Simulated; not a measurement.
**Al_i (6-fold void) (+3) in a 54-atom cell of AlN (F-43m)**

Aim: the structure, spin and electronic states of Al_i (6-fold void) in AlN (F-43m) with charge +3. The model is a cell of 54 host atoms with 1 Al put in.

Program: an electronic-structure code. Level of theory: plane-wave PAW DFT, r2SCAN and PBEsol; relaxation and single points of a defect supercell at fixed charge in a uniform background. Results are calculated unless marked as measured.

## 1. The starting structure

The cell holds 55 atoms: 28 Al and 27 N. Its edges and angles: a = 9.269 Å, b = 9.269 Å, c = 9.269 Å, α = 60.0°, β = 60.0°, γ = 60.0°. It derives from AlN (space group F-43m). Nearest the centre at fractional (0.875, 0.208, 0.208): Al55 at 0.00 Å, N2 at 1.81 Å, Al3 at 1.81 Å, Al7 at 1.81 Å, N44 at 1.81 Å, N40 at 1.81 Å, Al45 at 1.81 Å, N38 at 2.84 Å. The cell carries charge +3.

Structure file:

```xyz
55
Lattice="0.0000 6.5542 6.5542 6.5542 0.0000 6.5542 6.5542 6.5542 0.0000" Properties=species:S:1:pos:R:3 pbc="T T T"
Al    0.0000    0.0000    0.0000
N     1.0924    1.0924    1.0924
Al    2.1847    2.1847    0.0000
N     3.2771    3.2771    1.0924
Al    4.3695    4.3695    0.0000
N     5.4618    5.4618    1.0924
Al    2.1847    0.0000    2.1847
N     3.2771    1.0924    3.2771
Al    4.3695    2.1847    2.1847
N     5.4618    3.2771    3.2771
Al    6.5542    4.3695    2.1847
N     7.6466    5.4618    3.2771
Al    4.3695    0.0000    4.3695
N     5.4618    1.0924    5.4618
Al    6.5542    2.1847    4.3695
N     7.6466    3.2771    5.4618
Al    8.7389    4.3695    4.3695
N     9.8313    5.4618    5.4618
Al    0.0000    2.1847    2.1847
N     1.0924    3.2771    3.2771
Al    2.1847    4.3695    2.1847
N     3.2771    5.4618    3.2771
Al    4.3695    6.5542    2.1847
N     5.4618    7.6466    3.2771
Al    2.1847    2.1847    4.3695
N     3.2771    3.2771    5.4618
Al    4.3695    4.3695    4.3695
N     5.4618    5.4618    5.4618
Al    6.5542    6.5542    4.3695
N     7.6466    7.6466    5.4618
Al    4.3695    2.1847    6.5542
N     5.4618    3.2771    7.6466
Al    6.5542    4.3695    6.5542
N     7.6466    5.4618    7.6466
Al    8.7389    6.5542    6.5542
N     9.8313    7.6466    7.6466
Al    0.0000    4.3695    4.3695
N     1.0924    5.4618    5.4618
Al    2.1847    6.5542    4.3695
N     3.2771    7.6466    5.4618
Al    4.3695    8.7389    4.3695
N     5.4618    9.8313    5.4618
Al    2.1847    4.3695    6.5542
N     3.2771    5.4618    7.6466
Al    4.3695    6.5542    6.5542
N     5.4618    7.6466    7.6466
Al    6.5542    8.7389    6.5542
N     7.6466    9.8313    7.6466
Al    4.3695    4.3695    8.7389
N     5.4618    5.4618    9.8313
Al    6.5542    6.5542    8.7389
N     7.6466    7.6466    9.8313
Al    8.7389    8.7389    8.7389
N     9.8313    9.8313    9.8313
Al    2.7309    7.1004    7.1004
```

Known beforehand: the electronic dielectric constant, 4.64, and the static one, 8.51, computed on the host (DFPT, PBEsol, on the r2SCAN cell), and a cell off the functional's own equilibrium shifts the ionic part.

The cell's shortest repeat is 9.3 Å.

## 2. Relaxing the atoms, r2SCAN

Each atom starts 0.05 Å or so off its site in a random direction: a symmetric start keeps its symmetry, and would miss off-centre moves and Jahn–Teller distortions. Forces are taken at one point at (¼, ¼, ¼). The cell holds 3 electrons fewer than the neutral one, with a uniform background that keeps it neutral on the whole.

File qp3.relax/input.yaml:

```yaml
crystal:
  lattice:
    - [0.0, 2.18472995, 2.18472995]
    - [2.18472995, 0.0, 2.18472995]
    - [2.18472995, 2.18472995, 0.0]
  atoms:
    - { symbol: Al, position: [0.0, 0.0, 0.0] }
    - { symbol: "N", position: [0.25, 0.25, 0.25] }
  supercell: [3, 3, 3]
  defects:
    - { interstitial: { symbol: Al, position: [0.875, 0.208333, 0.208333] } }
total_charge: 3
basis:
  ecutwfc: 500
  xc_grid: 2
hamiltonian:
  xc: r2scan
  pseudopotentials: { kind: paw, paw: { folder: soft_1 } }
kpoints:
  mp_grid: { grid: [1, 1, 1], shift: [0.25, 0.25, 0.25] }
scf:
  occupations: { method: fixed }
  max_iter: 100
output:
  forces: true
  charged_corrections: { epsilon: 4.64, static_epsilon: 8.51 }
relax:
  f_tol: 0.02
  max_steps: 80
  random_displacement: { amplitude: 0.05, seed: 7008 }
checkpoint:
  write: "../qp3.relax.run"
  compress: false
  write_wavefunctions: true
  write_every: 100000
```

Run with:

```bash
$ dft run input.yaml --threads 4 --pin off --max-ram 7536MiB --backend cpu --events-out ev --progress --plain --runs-dir out
```

Numbers of over 12 decimals in the logs are rounded to 6 here.

Log:

```text
[... repeated set-up lines and file paths are left out, and long positions are rounded to six places ...]
Engine: dft, aarch64-unknown-linux-gnu
Pseudopotentials: kind: paw
Pseudopotential: Al, paw, valence charge 3, recommended cutoff 500 eV (meta_gga), soft_1/Al.paw
Pseudopotential: N, paw, valence charge 5, recommended cutoff 500 eV (meta_gga), soft_1/N.paw
Functional definition: r2SCAN
  parameter k0 = 0.174
  parameter k1 = 0.065
  parameter a1 = 4.9479
  exchange = r2scan_x(k0 = k0, k1 = k1, a1 = a1)
  correlation = r2scan_c
Crystal: 55 atoms, lattice volume = 563.102 Å³
Basis set: ecut = 500 eV, 14331 PW (Γ), exchange–correlation on 144×144×144 points (8 copies of the dense FFT grid, shifted against one another)
Bands: 163, of which v1, the nominal top of the filled ones, is band 108 counted from 1 (107 counted from 0)
Symmetry: 1 space group operations
k-points: 1
Non-local potential: Al, projectors of the file, l = 0: 2, l = 1: 2, l = 2: 1
Non-local potential: N, projectors of the file, l = 0: 2, l = 1: 2, l = 2: 1
PAW form: soft (Blöchl's): semilocal exchange-correlation on the pseudo side does not see the compensation charge
PAW frozen core: Al, regenerated for the run's functional (the file was generated under x = pbe(κ = 0.804, μ = 0.219515), c = pbe(β = 0.066725))
PAW frozen core: N, regenerated for the run's functional (the file was generated under x = pbe(κ = 0.804, μ = 0.219515), c = pbe(β = 0.066725))
PAW one-centre angular grid: Al, 302 points (default); XC on 160 Gauss nodes
PAW one-centre angular grid: N, 302 points (default); XC on 160 Gauss nodes
Initial density: superposition of atomic densities (chi_scale 0.1, normalization cell, long waves kept (reshape's long-wave potential 0.13 eV rms))
Initial wavefunctions: pseudopotential atomic-orbital guess
Functional: x = r2scan, c = r2scan; τ floored in thin density (d = 2e-4 eV/Å³)
SCF iter   1: F=—  HF=-25652.470739 eV  |F-HF|=—  |Δ(HF+E_count)|=         —  Δρ=1.49e-1  dr2=1.56e2  dr2_τ=1.62e1  ethr=3.10e-3  ⟨swp⟩=4.0  Hψ=566  notcnv=0  defer=53
preconditioner: auto → Resta (q_TF=auto, 2.326 Å⁻¹)  ε∞=3.3  [insulator: Δε(μ)=3.134 eV  Ē_g=15.310 eV  n_scr=112 (ndim 8)  ℏωp=23.0 eV  f_vac=0.000  ε∞_Penn≈3.3]
SCF iter   2: F=—  HF=-25612.289151 eV  |F-HF|=—  |Δ(HF+E_count)|=    4.02e1  Δρ=4.98e-2  dr2=1.01e1  dr2_τ=3.52e0  ethr=3.10e-3  ⟨swp⟩=3.0  Hψ=327  notcnv=0  defer=51
SCF iter   3: F=—  HF=-25614.646573 eV  |F-HF|=—  |Δ(HF+E_count)|=    2.36e0  Δρ=2.57e-2  dr2=2.49e0  dr2_τ=1.30e-1  ethr=3.10e-3  ⟨swp⟩=3.0  Hψ=283  notcnv=0  defer=51
SCF iter   4: F=—  HF=-25614.924089 eV  |F-HF|=—  |Δ(HF+E_count)|=   2.78e-1  Δρ=3.67e-3  dr2=7.26e-2  dr2_τ=1.14e-2  ethr=1.15e-3  ⟨swp⟩=3.0  Hψ=223  notcnv=0  defer=52
SCF iter   5: F=—  HF=-25614.918277 eV  |F-HF|=—  |Δ(HF+E_count)|=   5.81e-3  Δρ=1.42e-3  dr2=1.06e-2  dr2_τ=1.85e-3  ethr=3.36e-5  ⟨swp⟩=3.0  Hψ=280  notcnv=0  defer=53
SCF iter   6: F=—  HF=-25614.917511 eV  |F-HF|=—  |Δ(HF+E_count)|=   7.66e-4  Δρ=3.34e-4  dr2=5.61e-4  dr2_τ=5.24e-5  ethr=4.89e-6  ⟨swp⟩=2.0  Hψ=220  notcnv=0  defer=53
SCF iter   7: F=—  HF=-25614.917532 eV  |F-HF|=—  |Δ(HF+E_count)|=   2.11e-5  Δρ=1.25e-4  dr2=8.94e-5  dr2_τ=1.12e-5  ethr=2.60e-7  ⟨swp⟩=2.0  Hψ=218  notcnv=0  defer=53
SCF iter   8: F=-25614.917524 eV  HF=-25614.917526 eV  |F-HF|=2.16e-6  |Δ(HF+E_count)|=   5.79e-6  Δρ=3.45e-5  dr2=6.16e-6  dr2_τ=1.05e-6  ethr=4.63e-9  ⟨swp⟩=2.0  Hψ=494  notcnv=0
SCF 1 converged in 8 iterations: F = -25614.917524 eV  dr2 = 6.16e-6
  greatest PAW one-centre occupation: 0.811 electrons in one spin orbital (limit 2), on the N atom at site 43 (counted from 0), in its partial waves of l = 0
relax step   1: F+E_penalty+E_count = -25614.91752387 eV  Δ(F+E_penalty+E_count) = +0.000e0 eV  max|allowed force component| = 1.779e1 eV/Å  Δτ_max = 0.0000 Å  (8 SCF iters, dr2 threshold 1.00e-5 eV, accepted)
[... the SCF cycles and remarks between the steps are left out from here to the last step ...]
relax step   2: F+E_penalty+E_count = -25623.84057420 eV  Δ(F+E_penalty+E_count) = -8.923e0 eV  max|allowed force component| = 8.498e0 eV/Å  Δτ_max = 0.1949 Å  (6 SCF iters, dr2 threshold 1.00e-4 eV, accepted)
relax step   3: F+E_penalty+E_count = -25627.22481652 eV  Δ(F+E_penalty+E_count) = -3.384e0 eV  max|allowed force component| = 1.398e0 eV/Å  Δτ_max = 0.1972 Å  (6 SCF iters, dr2 threshold 1.00e-4 eV, accepted)
relax step   4: F+E_penalty+E_count = -25628.08214871 eV  Δ(F+E_penalty+E_count) = -8.573e-1 eV  max|allowed force component| = 2.142e0 eV/Å  Δτ_max = 0.2000 Å  (5 SCF iters, dr2 threshold 1.00e-4 eV, accepted)
relax step   5: F+E_penalty+E_count = -25628.94641874 eV  Δ(F+E_penalty+E_count) = -8.643e-1 eV  max|allowed force component| = 2.270e0 eV/Å  Δτ_max = 0.2000 Å  (5 SCF iters, dr2 threshold 1.00e-4 eV, accepted)
relax step   6: F+E_penalty+E_count = -25629.84338783 eV  Δ(F+E_penalty+E_count) = -8.970e-1 eV  max|allowed force component| = 1.761e0 eV/Å  Δτ_max = 0.2000 Å  (5 SCF iters, dr2 threshold 1.00e-4 eV, accepted)
relax step   7: F+E_penalty+E_count = -25630.38933170 eV  Δ(F+E_penalty+E_count) = -5.459e-1 eV  max|allowed force component| = 3.819e-1 eV/Å  Δτ_max = 0.2000 Å  (5 SCF iters, dr2 threshold 1.00e-4 eV, accepted)
relax step   8: F+E_penalty+E_count = -25630.36799742 eV  Δ(F+E_penalty+E_count) = +2.133e-2 eV  max|allowed force component| = 1.779e-1 eV/Å  Δτ_max = 0.0401 Å  (5 SCF iters, dr2 threshold 9.11e-6 eV, rejected (line search))
relax step   9: F+E_penalty+E_count = -25630.40708319 eV  Δ(F+E_penalty+E_count) = -1.775e-2 eV  max|allowed force component| = 1.269e-1 eV/Å  Δτ_max = 0.0195 Å  (7 SCF iters, accepted)
relax step  10: F+E_penalty+E_count = -25630.41730586 eV  Δ(F+E_penalty+E_count) = -1.022e-2 eV  max|allowed force component| = 2.334e-2 eV/Å  Δτ_max = 0.0289 Å  (6 SCF iters, dr2 threshold 1.01e-6 eV, accepted)
relax step  11: F+E_penalty+E_count = -25630.41668224 eV  Δ(F+E_penalty+E_count) = +6.236e-4 eV  max|allowed force component| = 4.200e-2 eV/Å  Δτ_max = 0.0073 Å  (6 SCF iters, rejected (line search))
SCF iter   1: F=—  HF=-25630.418126 eV  |F-HF|=—  |Δ(HF+E_count)|=         —  Δρ=3.49e-4  dr2=8.49e-4  dr2_τ=2.23e-3  ethr=3.62e-6  ⟨swp⟩=4.0  Hψ=323  notcnv=0  defer=53
SCF iter   2: F=—  HF=-25630.417920 eV  |F-HF|=—  |Δ(HF+E_count)|=   2.06e-4  Δρ=1.90e-4  dr2=2.38e-4  dr2_τ=4.22e-6  ethr=3.93e-7  ⟨swp⟩=2.0  Hψ=260  notcnv=0  defer=51
SCF iter   3: F=—  HF=-25630.417868 eV  |F-HF|=—  |Δ(HF+E_count)|=   5.18e-5  Δρ=5.63e-5  dr2=1.42e-5  dr2_τ=3.22e-6  ethr=1.10e-7  ⟨swp⟩=2.0  Hψ=209  notcnv=0  defer=51
SCF iter   4: F=—  HF=-25630.417620 eV  |F-HF|=—  |Δ(HF+E_count)|=   2.49e-4  Δρ=1.78e-5  dr2=1.18e-6  dr2_τ=9.71e-8  ethr=6.57e-9  ⟨swp⟩=2.0  Hψ=219  notcnv=0  defer=51
SCF iter   5: F=-25630.417620 eV  HF=-25630.417620 eV  |F-HF|=2.37e-8  |Δ(HF+E_count)|=   5.32e-7  Δρ=4.07e-6  dr2=9.86e-8  dr2_τ=9.91e-9  ethr=4.63e-11  ⟨swp⟩=3.0  Hψ=485  notcnv=0
SCF 12 converged in 5 iterations: F = -25630.417620 eV  dr2 = 9.86e-8
relax step  12: F+E_penalty+E_count = -25630.41762035 eV  Δ(F+E_penalty+E_count) = -3.145e-4 eV  max|allowed force component| = 8.846e-3 eV/Å  Δτ_max = 0.0035 Å  (5 SCF iters, accepted)
NSCF: frozen V_eff on 1 k-points
the band table was solved once a step of the walk had ended and its energy, with any forces and stress, was formed, with the checks that follow a solve (967 applications of the Hamiltonian). They found nothing against the state; [...]
iter 1 solved again at ethr=4.57e-11 eV; its pass at ethr=3.10e-3 eV (dr2=9.88e-8 eV) is discarded
SCF iter   1: F=—  HF=-25630.417620 eV  |F-HF|=—  |Δ(HF+E_count)|=         —  Δρ=4.07e-6  dr2=9.87e-8  dr2_τ=9.92e-9  ethr=4.57e-11  ⟨swp⟩=1.0  Hψ=455  notcnv=0
SCF iter   2: F=-25630.417620 eV  HF=-25630.417620 eV  |F-HF|=3.93e-9  |Δ(HF+E_count)|=   5.43e-9  Δρ=2.09e-6  dr2=2.58e-8  dr2_τ=1.36e-9  ethr=4.57e-11  ⟨swp⟩=3.0  Hψ=383  notcnv=0
SCF 13 converged in 2 iterations: F = -25630.417620 eV  dr2 = 2.58e-8
NSCF: frozen V_eff on 1 k-points
the band table was solved once a step of the walk had ended and its energy, with any forces and stress, was formed, with the checks that follow a solve (644 applications of the Hamiltonian). They found nothing against the state; [...]
SCF converged after 2 iterations
Free energy (F): -25630.417620 eV
Harris-Foulkes:  -25630.417620 eV  (|F-HF|=3.93e-9)
Internal energy: -25630.417620 eV  (E = F + TS)
E sigma→0 (E₀):  -25630.417620 eV
Fermi energy:    7.010950 eV
--- Per-component energies (eV) ---
  E_band       = 348.064709
  E_kinetic    = 4269.638034
  E_local      = -5677.579101  (includes V_loc(G=0)·N_el)
  E_nonlocal   = 1182.395356
  E_hartree    = 2127.766848
  E_xc         = -2613.829440
  E_vxc        = -3183.602493  (∫ρ·V_xc dr)
  E_paw        = -16809.460178  (= ΣΔE_a)
  E_vpaw       = -667.572062  (= ΣTr[D̂ρ^β])
  E_aug_tail   = -0.000264  (compensation charges beyond the density's cutoff)
  E_vtau       = 169.251564  (kinetic-family band-sum trace: ∫τ·v_τ [+ j·A + Jᵃ·Aᵃ] dr)
  E_ewald      = -8106.867599
  E_core_change = -2.481276  (= ΣΔE_core)
  E_smearing   = -0.000000  (= −TS)
  E_closure    = 0.000000  (closes the sum)
  E_deformation_potential = 52.920797  (in the stress; not in F)
  Σ components = -25630.417620   (vs F -25630.417620, Δ=0.00e0)
--- Forces (eV/Å), atoms counted from 1 ---
  atom   1  Al    -0.00098019    -0.00467268    -0.00343951
  atom   2  N     -0.00116295    -0.00081941    -0.00103725
  atom   3  Al    -0.00091633     0.00172077    -0.00086507
  [... 3 atoms left out ...]
  atom   7  Al    -0.00223377    -0.00160061     0.00174153
  [... 30 atoms left out ...]
  atom  38  N      0.00782973     0.00778227     0.00755633
  atom  39  Al    -0.00371900    -0.00465816    -0.00088461
  atom  40  N     -0.00159967    -0.00183070    -0.00063362
  [... 3 atoms left out ...]
  atom  44  N     -0.00103298    -0.00069204    -0.00133440
  atom  45  Al     0.00203542    -0.00131642    -0.00190845
  [... 9 atoms left out ...]
  atom  55  Al    -0.00874815    -0.00853897    -0.00943293
  max |Σ_I F_I| component: 3.52e-2 eV/Å
--- Charged-cell corrections in eV (Makov–Payne, q = +3.000 e, ε = 8.510) ---
  F (periodic)     = -25630.417620  (uncorrected; the corrections below are reported, never added to it)
  E_corr1          = +2.663250  (monopole, q²α_M/2εL)
  F Makov-Payne    = -25627.754370  (F + E_corr1; no measured alignment; for a localised charge, not one spread in a band: unchecked)
  no potential alignment in this run, which stands beside a crystal: run the host's input off dft write-host-input, and read the two finished runs by dft place-levels (neither reads a slab, a wire or a sheet, whose cell leaves a vacuum)
--- Band table (eV) ---
  k-point 0: bands = ["-9.3793", "-8.3204", "-7.9906", "-7.9904", [... 155 left out ...] "18.1815", "18.6455", "18.8504", "18.8504"]
--- Relaxed structure (12 steps of the walk, 10 accepted, 0 SCFs on fresh bases) ---
  F+E_penalty+E_count = -25630.41762035 eV   max|allowed force component| = 8.846e-3 eV/Å
  atoms:
    - { symbol: Al, position: [0.017245, -0.016376, -0.016685] }
    - { symbol: N, position: [0.073281, 0.087831, 0.087518] }
    - { symbol: Al, position: [0.018015, -0.016362, 0.350984] }
    [... 3 atoms left out ...]
    - { symbol: Al, position: [0.018013, 0.351300, -0.016673] }
    [... 30 atoms left out ...]
    - { symbol: N, position: [0.754401, 0.087679, 0.087366] }
    - { symbol: Al, position: [0.650348, -0.016376, 0.350217] }
    - { symbol: N, position: [0.754549, 0.087828, 0.406259] }
    [... 3 atoms left out ...]
    - { symbol: N, position: [0.754551, 0.406566, 0.087514] }
    - { symbol: Al, position: [0.650363, 0.351297, 0.350979] }
    [... 9 atoms left out ...]
    - { symbol: Al, position: [0.834293, 0.167574, 0.167261] }
```

Elapsed: 90 s, on 4 threads of Arm Neoverse V1, shared host; peak memory 1.1 GiB; 5.7 min of CPU time.

Relaxation path:

| step | energy less that of the first step (eV) | largest force component (eV/Å) |
| --- | --- | --- |
| 1 | 0.0000 | 17.7876 |
| 2 | -8.9231 | 8.4977 |
| 3 | -12.3073 | 1.3983 |
| 4 | -13.1646 | 2.1420 |
| 5 | -14.0289 | 2.2704 |
| 6 | -14.9259 | 1.7612 |
| 7 | -15.4718 | 0.3819 |
| 8 | -15.4505 | 0.1779 |
| 9 | -15.4896 | 0.1269 |
| 10 | -15.4998 | 0.0233 |
| 11 | -15.4992 | 0.0420 |
| 12 | -15.5001 | 0.0088 |

Relaxation steps 8, 11 were tried and not accepted.

The atoms that moved most (Å, from the sites as typed, ahead of the random displacement, the mean shift of all atoms taken out):

| atom | dx | dy | dz | length |
| --- | --- | --- | --- | --- |
| Al55 | -0.534 | -0.534 | -0.534 | 0.925 |
| Al3 | 0.011 | 0.235 | 0.010 | 0.236 |
| Al45 | 0.235 | 0.011 | 0.011 | 0.236 |
| Al7 | 0.011 | 0.010 | 0.235 | 0.236 |
| Al39 | 0.005 | 0.005 | -0.215 | 0.215 |
| Al43 | 0.005 | -0.215 | 0.005 | 0.215 |
| Al1 | -0.215 | 0.005 | 0.005 | 0.215 |
| N38 | 0.057 | 0.057 | 0.057 | 0.099 |

The largest force component ends at 0.0088 eV/Å, within the tolerance of 0.02 eV/Å. The energy fell by 15.50 eV, counted from the randomly displaced start.

Neighbours of Al55 at the end:

| atom | distance (Å) |
| --- | --- |
| N2 | 1.809 |
| N44 | 1.809 |
| N40 | 1.809 |
| N38 | 1.814 |
| Al45 | 2.408 |
| Al3 | 2.408 |
| Al7 | 2.408 |
| Al43 | 2.411 |
| Al39 | 2.411 |
| Al1 | 2.411 |

(Part 1 of 2 ends here.)

[Logs are printed without paths, hosts, clocks, repeated set-up lines and the standing remarks that a program may print on its own settings, such as how far it seeks lower states.]

[Hosts, paths, dates, database ids (printed as entryN), source tags and the programs' standing remarks are cut or masked in the printed files.]

[A defect's name tells the site on which it was built; relaxed atoms can leave that site.]

[For some hosts the program warned that the k-mesh of the response run may be too coarse for force constants and the static dielectric constant; such warnings are not shown here.]
